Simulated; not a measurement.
# Zn_i (6-fold void) (+2) in a 72-atom cell of ZnO (P6_3mc), part 2 of 2

Wanted: the geometry of Zn_i (6-fold void) at charge +2 in ZnO (P6_3mc), and the states that it brings. We take a cell of 72 host atoms with 1 Zn put in.

Plane-wave PAW DFT, r2SCAN; relaxation and single points of a defect supercell at fixed charge in a uniform background.

So far: Set-up; Geometry, r2SCAN.

### 3. Single point

Level of this step: plane-wave PAW DFT, r2SCAN; single point of a charged defect supercell on the structure relaxed with r2SCAN; PAW set soft_1.

The relaxed structure is kept and the sampling changed to a 2×2×2 shifted mesh. This run also reports how far each state near the gap is spread.

The sampling is now a 2×2×2 shifted mesh.

qp2.point/input.yaml

```yaml
crystal:
  checkpoint: "../qp2.relax.run"
  host: checkpoint
total_charge: 2
basis:
  ecutwfc: 500
  xc_grid: 2
hamiltonian:
  xc: r2scan
  pseudopotentials: { kind: paw, paw: { folder: soft_1 } }
kpoints:
  mp_grid: { grid: [2, 2, 2], shift: [0.5, 0.5, 0.5] }
scf:
  occupations: { method: fermi_dirac, width: 0.01 }
  max_iter: 80
output:
  forces: true
  eigenvalues: true
  charged_corrections:
    epsilon: [5.3, 5.3, 5.34]
    static_epsilon: [10.07, 10.07, 10.93]
    defect_position: [0.719085, 0.771503, 0.345078]
  eigenstates: { localisation: true }
  populations: true
checkpoint:
  read: "../qp2.relax.run"
  write: "../qp2.point.run"
  compress: false
  write_wavefunctions: false
  write_every: 100000
```

Run with:

```bash
> dft run input.yaml --threads 4 --pin off --max-ram 15073MiB --backend cpu --events-out ev --progress --plain --runs-dir out
```

Numbers of over 12 decimals in the logs are rounded to 6 here.

Log:

```text
[...]
crystal.checkpoint: the structure is that of <dir>, a `relax` run, at its step 8: its result, under r2scan at a charge of 2 e; 73 atoms read, 0 with a starting moment; crystal.structure_sha256 for this input is
[...]
Crystal: 73 atoms, lattice volume = 850.248 Å³
Basis set: ecut = 500 eV, 21561 PW (Γ), exchange–correlation on 144×144×160 points (8 copies of the dense FFT grid, shifted against one another)
Bands: 402, of which v1, the nominal top of the filled ones, is band 329 counted from 1 (328 counted from 0)
Symmetry: 1 space group operations
[...]
k-points: 4 of 8 (time reversal used)
[...]
Stability of the state it starts from, as read at its close in the unpolarized treatment: not read negative (Ritz values of 1 − χ₀K, real part plus size of imaginary part, from 0.97 to 1.1, by its mixing steps under no symmetry)
[...]
SCF iter   8: F=-143558.371808 eV  HF=-143558.371808 eV  |F-HF|=1.08e-9  |Δ(HF+E_count)|=   1.29e-8  Δρ=6.79e-7  dr2=5.10e-9  dr2_τ=1.18e-10  ethr=1.52e-11  ⟨swp⟩=4.0  Hψ=4745  notcnv=0
SCF 1 converged in 8 iterations: F = -143558.371808 eV  dr2 = 5.10e-9
[...]
SCF converged after 8 iterations
Free energy (F): -143558.371808 eV
[...]
Internal energy: -143558.371808 eV  (E = F + TS)
E sigma→0 (E₀):  -143558.371808 eV
Fermi energy:    8.083642 eV
[...]
--- Forces (eV/Å), atoms counted from 1 ---
  atom   1  Zn    -0.01580495     0.00656897     0.01294613
  atom   2  Zn     0.01008555    -0.00352000     0.01550527
  [... 32 atoms left out ...]
  atom  35  O     -0.00202237     0.01478239    -0.00690289
  atom  36  O      0.00204738     0.00370012    -0.01519182
  [... 4 atoms left out ...]
  atom  41  Zn     0.00266129    -0.00127866     0.00531505
  [... 1 atom left out ...]
  atom  43  O      0.01416382    -0.00737884    -0.01420926
  [... 16 atoms left out ...]
  atom  60  O     -0.00999839     0.00776082     0.00752082
  [... 4 atoms left out ...]
  atom  65  Zn    -0.01073844     0.00183215     0.00482538
  [... 1 atom left out ...]
  atom  67  O     -0.01731576    -0.00999732    -0.00482654
  atom  68  O      0.00089539    -0.00587028    -0.00956080
  [... 1 atom left out ...]
  atom  70  Zn     0.01323579    -0.00226129     0.00219936
  [... 2 atoms left out ...]
  atom  73  Zn     0.00364153    -0.00369909     0.00796072
  max |Σ_I F_I| component: 7.60e-3 eV/Å
[...]
F Makov-Payne    = n/a  (the rows are of the electrons' constant alone; dft place-levels tells what screens the charge)
[...]
--- Band table (eV) ---
[...]
[... further k-points left out ...]
--- Löwdin populations: 73 sites ---
  site symbol       q [e]
     0     Zn     10.5058
     1     Zn     10.5081
  [... 32 atoms left out ...]
    34      O      7.2973
    35      O      7.2926
  [... 4 atoms left out ...]
    40     Zn     10.5399
  [... 1 atom left out ...]
    42      O      7.2978
  [... 16 atoms left out ...]
    59      O      7.2929
  [... 4 atoms left out ...]
    64     Zn     10.5390
  [... 1 atom left out ...]
    66      O      7.2973
    67      O      7.2925
  [... 1 atom left out ...]
    69     Zn     10.5344
  [... 2 atoms left out ...]
    72     Zn     10.5754
  spilling = 0.009059 (of n_electrons = 658.000000)
```

Run time: 2.8 min. Hardware: 4 threads of Arm Neoverse V2, shared host; peak memory 7.4 GiB; 11 min of CPU time.

Under r2SCAN at a 2×2×2 shifted mesh the largest force component on this structure is 0.02 eV/Å.

From eigenstates.tsv, first k-point; energies on the run's zero. The participation number counts the atoms that a state is spread over, of 73; bands count from 0.

| spin | band | energy (eV) | occupation | participation | largest share on | share |
| --- | --- | --- | --- | --- | --- | --- |
| both | 323 | 6.687 | 2.00 | 51.7 | O56 | 0.04 |
| both | 324 | 6.755 | 2.00 | 50.6 | O31 | 0.05 |
| both | 325 | 6.769 | 2.00 | 52.5 | O16 | 0.04 |
| both | 326 | 6.782 | 2.00 | 48.1 | O63 | 0.05 |
| both | 327 | 6.905 | 2.00 | 51.2 | O8 | 0.04 |
| both | 328 | 7.000 | 2.00 | 45.8 | O7 | 0.05 |
| both | 329 | 9.622 | 0.00 | 66.0 | Zn73 | 0.03 |
| both | 330 | 10.418 | 0.00 | 53.7 | Zn73 | 0.05 |
| both | 331 | 10.611 | 0.00 | 60.2 | Zn46 | 0.03 |
| both | 332 | 10.826 | 0.00 | 66.3 | Zn66 | 0.02 |
| both | 333 | 11.410 | 0.00 | 57.1 | O7 | 0.03 |

Under r2SCAN at the first k-point of a 2×2×2 shifted mesh, the highest filled state is spread over 46 of 73 atoms, and the lowest empty one, 2.62 eV above it, is spread over 66 of 73 atoms.

Löwdin populations of the atoms near the centre, and their excess over far atoms of the same element, which can also hold differences between inequivalent host sites (the log counts sites from 0):

| atom | distance from the centre (Å) | electrons | excess |
| --- | --- | --- | --- |
| Zn73 | 0.86 | 10.575 | 0.065 |
| O68 | 1.80 | 7.293 | -0.012 |
| O67 | 1.81 | 7.297 | -0.008 |
| O43 | 1.83 | 7.298 | -0.007 |
| Zn70 | 2.11 | 10.534 | 0.024 |
| Zn65 | 2.16 | 10.539 | 0.028 |
| Zn41 | 2.18 | 10.540 | 0.029 |
| O35 | 2.81 | 7.297 | -0.008 |

From the caveats of place-levels on the r2SCAN run of this state at a 2×2×2 shifted mesh, each cut to its opening words:

- charge +2: it parts from the run at its places by a charge that spreads by about 2.9 Å along one vector (1.5 Å or more is wide), by its potential at epsilon [5.3, 5.3, [...]
- charge +2: its displacements don't fall off away from the defect: farther atoms stand 0.048 Å off the host's places

### 4. What came out

```
charge                                                                 : +2
total moment                                                           : none, the run has no spin polarisation
energy gained in the first finished relaxation of this state as set up : 7.65 eV, from the start as set up
largest displacement from the places given at the start                : 0.86 Å
neighbours of Zn73                                                     : O 2.00, O 2.00, O 2.00, O 2.39, O 2.40, Zn 2.42, Zn 2.42, Zn 2.42, O 2.43 Å
highest filled state at the first k-point                              : spread over 46 of 73 atoms
lowest empty state at the first k-point                                : 2.62 eV above it, spread over 66 of 73 atoms
```

What this shows: At charge +2 the cell relaxes by 7.65 eV from its start (a figure that depends in part on that start) in its first finished relaxation; after the last one (r2SCAN) atoms stand up to 0.86 Å from the places given at the start; at the first k-point the highest filled state is spread over 46 of 73 atoms and the lowest empty one lies 2.62 eV above it. place-levels (r2SCAN) holds charge +2 at 0 μB, and puts (+2/+1) at 1.28 eV (with band filling) above the valence top, with a gap of 1.23 eV. The energy fell by 7.648 eV from the randomly displaced start; against the sites as typed, Zn73 ends farthest off, by 0.86 Å, once the mean shift is taken out. Zn73 ends 0.86 Å from where it was put, so the defect's name tells the start alone. Against a neutral run at the same places, place-levels reads the difference in charge as wide (2.94 Å where it is widest against the cell, wide from 1.46 Å); the carrier so read can be that of either run. What this leaves open: r2SCAN makes the gap too small and tends to spread out bound carriers.

[Logs are printed without paths, hosts, clocks, repeated set-up lines and the standing remarks that a program may print on its own settings, such as how far it seeks lower states.]

[Hosts, paths, dates, database ids (printed as entryN), source tags and the programs' standing remarks are cut or masked in the printed files.]

[A defect's name tells the site on which it was built; relaxed atoms can leave that site.]

[For some hosts the program warned that the k-mesh of the response run may be too coarse for force constants and the static dielectric constant; such warnings are not shown here.]
